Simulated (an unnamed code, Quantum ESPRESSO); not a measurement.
# BiSe (Fm-3m): zone-centre phonons, part 2 of 2

Wanted: the vibrations of BiSe (Fm-3m) at Γ, by two programs.

Quantum ESPRESSO 7.5; DFT PBEsol, scalar-relativistic, plane waves, PseudoDojo norm-conserving pseudopotentials.

So far. Step 5 (Linear response at Γ): The acoustic modes at Γ come out as far as 11.1 cm⁻¹ from zero, where they should vanish, a sizeable error of basis and grid or of the response kernel of this functional. The relaxed cell has a = 6.062 Å (conventional setting).

### Step 6. Zone-centre analysis

A rigid shift of the crystal must cost nothing, but grids and finite bases break this; the acoustic sum rule is imposed before the matrix is diagonalised again.

File dynmat.in:

```
 &input
    fildyn='g.dyn',
    asr='simple',
    fileig='dynmat.eig',
 /
```

Started as:

```console
dynmat.x -in dynmat.in > dynmat.out
```

Numbers of over 12 decimals in the logs are rounded to 6 here.

What it wrote:

```text
[banner, memory and clock lines left out]
Program DYNMAT v.7.5

     Reading Dynamical Matrix from file g.dyn
     ...Force constants read
     ...epsilon and Z* not read (not found on file)
     A direction for q was not specified:TO-LO splitting will be absent

     Polarizability (A^3 units)
     multiply by 1.000000 for Clausius-Mossotti correction
         0.000000    0.000000    0.000000
         0.000000    0.000000    0.000000
         0.000000    0.000000    0.000000

     IR activities are in (D/A)^2/amu units

# mode   [cm-1]    [THz]      IR
    1     -0.00   -0.0000    0.0000
    2      0.00    0.0000    0.0000
    3      0.00    0.0000    0.0000
    4    108.39    3.2494    0.0000
    5    108.39    3.2494    0.0000
    6    108.39    3.2494    0.0000
```

Hardware: 1 thread of Arm Neoverse V2, shared host.

This step gave:

```
highest optical zone-centre mode (no LO-TO term) : 108.4 cm⁻¹
lowest optical zone-centre mode                  : 108.4 cm⁻¹
```

Unit eigenvectors of the mass-weighted matrix after the sum rule; no LO-TO term. The modes at Γ (shares of kinetic energy by element, %):

```tsv
mode	frequency (cm⁻¹)	symmetry	Bi %	Se %
1	0.0	acoustic	73	27
2	0.0	acoustic	73	27
3	0.0	acoustic	73	27
4	108.4	T1u	27	73
5	108.4	T1u	27	73
6	108.4	T1u	27	73
```

Displacements in mode 6 (108.4 cm⁻¹), the largest set to 1:
```
Bi1  0.00  0.00 -0.38
Se2  0.00  0.00  1.00
```

The rule also moves an optical mode by 1.4 cm⁻¹.

### Step 7. Sum rules set otherwise (asr crystal)

The rule can be imposed in more than one way; the choices should agree where the raw error is small.

File dynmat.in:

```
 &input
    fildyn='g.dyn',
    asr='crystal',
    fileig='dynmat.eig',
 /
```

Started as:

```console
dynmat.x -in dynmat.in > dynmat.out
```

What it wrote:

```text
[banner, memory and clock lines left out]
Program DYNMAT v.7.5

     Reading Dynamical Matrix from file g.dyn
     ...Force constants read
     ...epsilon and Z* not read (not found on file)
     Acoustic Sum Rule: || Z*(ASR) - Z*(orig)|| =    0.000000E+00
     Acoustic Sum Rule: ||dyn(ASR) - dyn(orig)||=    3.482465E-03
     A direction for q was not specified:TO-LO splitting will be absent

     Polarizability (A^3 units)
     multiply by 1.000000 for Clausius-Mossotti correction
         0.000000    0.000000    0.000000
         0.000000    0.000000    0.000000
         0.000000    0.000000    0.000000

     IR activities are in (D/A)^2/amu units

# mode   [cm-1]    [THz]      IR
    1     -0.00   -0.0000    0.0000
    2      0.00    0.0000    0.0000
    3      0.00    0.0000    0.0000
    4    107.69    3.2284    0.0000
    5    107.69    3.2284    0.0000
    6    107.69    3.2284    0.0000
```

Read from the output:

| Quantity | Value |
| --- | --- |
| highest optical zone-centre mode (no LO-TO term) | 107.7 cm⁻¹ |
| lowest optical zone-centre mode | 107.7 cm⁻¹ |

Zone-centre frequencies as printed; negative means imaginary. Modes:

```tsv
mode	frequency (cm⁻¹)
1	0
2	0
3	0
4	107.7
5	107.7
6	107.7
```

Against the first rule no mode moves by more than 0.8 cm⁻¹.

### Step 8. Sum rules set otherwise: a sum rule for molecules or wires on a crystal

This rule also removes rotations, which suits molecules and not a crystal; it is tried to see the harm.

File dynmat.in:

```
 &input
    fildyn='g.dyn',
    asr='zero-dim',
    fileig='dynmat.eig',
 /
```

Started as:

```console
dynmat.x -in dynmat.in > dynmat.out
```

What it wrote:

```text
[banner, memory and clock lines left out]
Program DYNMAT v.7.5

     Reading Dynamical Matrix from file g.dyn
     ...Force constants read
     ...epsilon and Z* not read (not found on file)
     Acoustic Sum Rule: || Z*(ASR) - Z*(orig)|| =    0.000000E+00
     Acoustic Sum Rule: ||dyn(ASR) - dyn(orig)||=    1.423283E-01
     A direction for q was not specified:TO-LO splitting will be absent

     Polarizability (A^3 units)
     multiply by 1.000000 for Clausius-Mossotti correction
         0.000000    0.000000    0.000000
         0.000000    0.000000    0.000000
         0.000000    0.000000    0.000000

     IR activities are in (D/A)^2/amu units

# mode   [cm-1]    [THz]      IR
    1     -0.00   -0.0000    0.0000
    2      0.00    0.0000    0.0000
    3      0.00    0.0000    0.0000
    4      0.00    0.0000    0.0000
    5      0.00    0.0000    0.0000
    6    107.69    3.2284    0.0000
```

The run ended normally, but on settings that are not sound.

The fault: a sum rule for molecules or wires on a crystal; 2 optical modes are projected out to zero frequency, as if they were rotations.

For a crystal the rule has to be 'simple' or 'crystal'.

Zone-centre frequencies as printed; negative means imaginary. Modes:

```tsv
mode	frequency (cm⁻¹)
1	0
2	0
3	0
4	0
5	0
6	107.7
```

### Step 9. The same in the unnamed code

The same cell goes through another code, with its own cutoff. It uses its own PAW datasets, so the potentials differ. Its k mesh is centred on Γ.

This step: DFT PBEsol, scalar-relativistic, plane waves, PAW (unnamed code).

File input.yaml:

```yaml
crystal:
  lattice:
    - [-3.0311357242, 0.0, 3.0311357242]
    - [0.0, 3.0311357242, 3.0311357242]
    - [-3.0311357242, 3.0311357242, 0.0]
  atoms:
    - { symbol: Bi, position: [0.0, 0.0, 0.0] }
    - { symbol: Se, position: [0.5, 0.5, 0.5] }
kpoints:
  mp_grid: { grid: [10, 10, 10] }
hamiltonian:
  xc: pbesol
scf:
  occupations: { method: cold, width: 0.27211 }
output:
  eigenvalues: true
phonons:
  method: dfpt
```

Started as:

```console
dft run input.yaml --threads 4 --pin off --max-ram 8192MiB --backend cpu --events-out ev --progress --plain --runs-dir out
```

What it wrote:

```text
Engine: dft, aarch64-unknown-linux-gnu
Pseudopotentials: kind: paw
Pseudopotential: Bi, paw, valence charge 15, recommended cutoff 420 eV (normal), Bi.paw
Pseudopotential: Se, paw, valence charge 16, recommended cutoff 420 eV (normal), Se.paw
Functional definition: PBEsol
  exchange = pbesol_x
  correlation = pbesol_c
Crystal: 2 atoms, lattice volume = 55.699 Å³
Basis set: ecut = 420 eV, 1067 PW (Γ), exchange–correlation on 60×60×60 points (8 copies of the dense FFT grid, shifted against one another)
Bands: 20, of which v1, the nominal top of the filled ones, is band 16 counted from 1 (15 counted from 0)
Symmetry: 48 space group operations
k-points: 102 of 1000 (irreducible under 8 space group operations, time reversal used)
Non-local potential: Bi, projectors of the file, l = 0: 2, l = 1: 2, l = 2: 2, l = 3: 2
Non-local potential: Se, projectors of the file, l = 0: 2, l = 1: 2, l = 2: 3, l = 3: 1
PAW form: soft (Blöchl's): semilocal exchange-correlation on the pseudo side does not see the compensation charge
PAW frozen core: Bi, regenerated for the run's functional, and the local potential with it (the file was generated under x = pbe(κ = 0.804, μ = 0.219515), c = pbe(β = 0.066725))
PAW frozen core: Se, regenerated for the run's functional, and the local potential with it (the file was generated under x = pbe(κ = 0.804, μ = 0.219515), c = pbe(β = 0.066725))
PAW one-centre angular grid: Bi, 590 points (default); XC on 64 Gauss nodes
PAW one-centre angular grid: Se, 590 points (default); XC on 64 Gauss nodes
Initial density: superposition of atomic densities (neutral atoms: chi_scale 0, normalization atom), corrected by the library's trained network
Initial wavefunctions: pseudopotential atomic-orbital guess
Functional: x = pbesol(κ = 0.804, μ = 0.123457), c = pbesol(β = 0.046)
SCF iter   1: F=—  HF=-17666.567145 eV  |F-HF|=—  |Δ(HF+E_count)|=         —  Δρ=2.13e-3  dr2=4.85e-3  ethr=1.77e-3  ⟨swp⟩=5.2  Hψ=8635  notcnv=0
preconditioner: auto → Kerker (q_TF=auto, 2.474 Å⁻¹)  [metal: Δε(μ)=0.101 eV  Ē_g=10.473 eV  σ=0.272 eV  W_gap=0.22  n_scr=14 (ndim 8)  ℏωp=16.5 eV  f_vac=0.007  D(μ)=1.46/eV (n_scr^D=14)]
SCF iter   2: F=—  HF=-17666.564851 eV  |F-HF|=—  |Δ(HF+E_count)|=   2.29e-3  S|Δr|=    0.00e0  Δρ=1.24e-3  dr2=1.23e-3  ethr=1.56e-5  ⟨swp⟩=2.9  Hψ=4628  notcnv=0
SCF iter   3: F=—  HF=-17666.564602 eV  |F-HF|=—  |Δ(HF+E_count)|=   2.49e-4  S|Δr|=    0.00e0  Δρ=4.07e-4  dr2=1.33e-4  ethr=3.96e-6  ⟨swp⟩=2.6  Hψ=3102  notcnv=0
SCF iter   4: F=—  HF=-17666.564598 eV  |F-HF|=—  |Δ(HF+E_count)|=   3.93e-6  S|Δr|=    0.00e0  Δρ=1.70e-4  dr2=1.56e-5  ethr=4.29e-7  ⟨swp⟩=1.9  Hψ=2246  notcnv=0
SCF iter   5: F=—  HF=-17666.564617 eV  |F-HF|=—  |Δ(HF+E_count)|=   1.91e-5  S|Δr|=    0.00e0  Δρ=4.17e-5  dr2=1.60e-6  ethr=5.05e-8  ⟨swp⟩=2.3  Hψ=2655  notcnv=0
SCF iter   6: F=—  HF=-17666.564616 eV  |F-HF|=—  |Δ(HF+E_count)|=   9.32e-7  S|Δr|=    0.00e0  Δρ=1.18e-5  dr2=8.16e-8  ethr=5.17e-9  ⟨swp⟩=2.1  Hψ=3516  notcnv=0
SCF iter   7: F=—  HF=-17666.564616 eV  |F-HF|=—  |Δ(HF+E_count)|=   4.86e-8  S|Δr|=    0.00e0  Δρ=7.53e-6  dr2=3.29e-8  ethr=2.63e-10  ⟨swp⟩=2.0  Hψ=3602  notcnv=0
SCF iter   8: F=—  HF=-17666.564616 eV  |F-HF|=—  |Δ(HF+E_count)|=   1.95e-8  S|Δr|=    0.00e0  Δρ=2.10e-6  dr2=2.65e-9  ethr=1.06e-10  ⟨swp⟩=2.0  Hψ=3590  notcnv=0
SCF iter   9: F=—  HF=-17666.564616 eV  |F-HF|=—  |Δ(HF+E_count)|=   1.89e-9  S|Δr|=    0.00e0  Δρ=1.85e-7  dr2=1.97e-11  ethr=8.56e-12  ⟨swp⟩=2.0  Hψ=3602  notcnv=0
SCF iter  10: F=-17666.564616 eV  HF=-17666.564616 eV  |F-HF|=3.64e-12  |Δ(HF+E_count)|=  7.28e-12  S|Δr|=    0.00e0  Δρ=2.05e-8  dr2=2.05e-13  ethr=1.00e-12  ⟨swp⟩=7.5  Hψ=10136  notcnv=0
SCF 1 converged in 10 iterations: F = -17666.564616 eV  dr2 = 2.05e-13
  greatest PAW one-centre occupation: 1.000 electrons in one spin orbital (limit 2), on the Se atom at site 1 (counted from 0), in its partial waves of l = 2
DFPT response loops at Γ: preconditioner auto → Kerker (q_TF=auto, 2.474 Å⁻¹) (partly filled bands, converged f_vac=0.003); β = 1.00, the filter's whole step (`scf.mixing.beta` (0.50) is not read by the response loops under this deck's `scf.mixing.preconditioner`; to damp them name `kerker` or `kerker_dos`, under which they read `scf.mixing.beta`, and type it under 1.00, their step now; both keys bind the ground state too); Broyden in place of MSR1
SCF converged after 10 iterations
Stability not checked: this state was not tested for a lower state beside it, because cold or Methfessel-Paxton smearing, or corrected tetrahedra, fill the levels in a way that the test cannot read (fill_not_monotonic; see scf.lower_state_search)
Free energy (F): -17666.564616 eV
Harris-Foulkes:  -17666.564616 eV  (|F-HF|=3.64e-12)
Internal energy: -17666.564998 eV  (E = F + TS)
E sigma→0 (E₀):  -17666.564743 eV
Entropy (-TS):   0.000381 eV (0.191 meV/atom)
Fermi energy:    10.550384 eV
--- Per-component energies (eV) ---
  E_band       = -462.269447
  E_kinetic    = 419.817813
  E_local      = -3832.928891  (includes V_loc(G=0)·N_el)
  E_nonlocal   = -29.218783
  E_hartree    = 1646.180184
  E_xc         = -253.901489
  E_vxc        = -242.495986  (∫ρ·V_xc dr)
  E_paw        = -12377.253365  (= ΣΔE_a)
  E_vpaw       = -69.802954  (= ΣTr[D̂ρ^β])
  E_aug_tail   = -0.001040  (compensation charges beyond the density's cutoff)
  E_ewald      = -3240.357631
  E_core_change = 1.098203  (= ΣΔE_core)
  E_smearing   = 0.000381  (= −TS)
  E_closure    = 0.000000  (closes the sum)
  Σ components = -17666.564616   (vs F -17666.564616, Δ=0.00e0)
--- Band table (eV; the first three rows and the last of 102) ---
  k-point 0: bands = [... 12 lower, 7.4621, 7.4621, 7.4621, 13.1741, 13.1741, 13.1741, 15.7676, 15.7676]
  k-point 1: bands = [... 12 lower, 7.4903, 7.4903, 7.5793, 12.5570, 12.7629, 12.7629, 15.5913, 15.9828]
  k-point 2: bands = [... 12 lower, 7.5779, 7.5779, 7.8566, 11.4586, 11.9176, 11.9176, 15.5841, 16.5723]
  k-point 101: bands = [... 12 lower, 4.1289, 5.9574, 5.9574, 12.9022, 14.3394, 14.3394, 15.1663, 20.4850]
--- Phonons (Γ-DFPT): 2 representative perturbations + reference, on 102 of 1000 k-points (Σ response iterations 6) ---
  k mesh reduced under 8 symmetry operations, with k and −k counted as one. Each operation leaves every solved perturbation unchanged. A smaller set is not used because it would not reduce the number of displacements times k-points to solve
  ASR residual: 1.821e-5 → 0.000e0 eV/Å²; symmetrization residual: 3.738e-6 eV/Å²
  ASR residual per site (eV/Å²): 1.82e-5 1.34e-5
  Γ frequencies (cm⁻¹): 0.00 0.00 0.00 107.07 107.07 107.07
  non-analytic LO–TO correction: not included (Born effective charges unavailable; polar crystals: no LO–TO splitting at Γ)
```

The job ended after 8.4 s (4 threads; peak memory 0.64 GiB).

This step gave:

```
sum-rule residual before enforcement             : 1.82e-5 eV/Å²
highest optical zone-centre mode (no LO-TO term) : 107.1 cm⁻¹
lowest optical zone-centre mode                  : 107.1 cm⁻¹
```

### Step 10. The two compared: QE PseudoDojo and the unnamed code, PAW

Worked out from the results:

- root-mean-square difference: 1.32 cm⁻¹
- largest difference: 1.32 cm⁻¹

Frequencies side by side, by row:

```tsv
q (reciprocal lattice)	mode	QE PseudoDojo (cm⁻¹)	unnamed code, PAW (cm⁻¹)
0 0 0	1	0	0
0 0 0	2	0	0
0 0 0	3	0	0
0 0 0	4	108.4	107.1
0 0 0	5	108.4	107.1
0 0 0	6	108.4	107.1
```

At the zone centre the largest difference (acoustic modes at Γ apart) is 1 % of the highest mode.

### Step 11. Summary of results

| Item | Value |
| --- | --- |
| space group after relaxation | Fm-3m |
| volume per atom | 27.8 Å³ |
| highest optical zone-centre mode (no LO-TO term) | 108.4 cm⁻¹ |
| imaginary optical modes at the zone centre (no q mesh in this session) | none |
| largest difference from the unnamed code, PAW | 1.32 cm⁻¹ |

**Reading.** At the PBEsol level the optical modes of BiSe (Fm-3m) at the zone centre lie at 108 cm⁻¹. QE PseudoDojo and the unnamed code, PAW differ by 1.3 cm⁻¹ in the root mean square and by 1.3 cm⁻¹ at most, 1.2 % of the highest mode compared (acoustic modes at Γ left out); the two use different potentials, and the cell was not relaxed for the second set. These are harmonic frequencies at zero temperature: anharmonic shifts and linewidths and thermal expansion are left out. Spin-orbit coupling is left out, which can matter for the heavy elements here. In a metal the frequencies hang on the k mesh and the smearing, most of all near Kohn anomalies. The runs are without spin polarisation, although the cell has an odd electron count or an open d or f shell, so a magnetic state was not tested.

[Host names and launcher messages were left out of these logs when they were recorded.]

[Logs are printed without paths, hosts, clocks, repeated set-up lines and the standing remarks that a program may print on its own settings, such as how far it seeks lower states.]

[Hosts, paths, dates, database ids (printed as entryN), source tags and the programs' standing remarks are cut or masked in the printed files.]
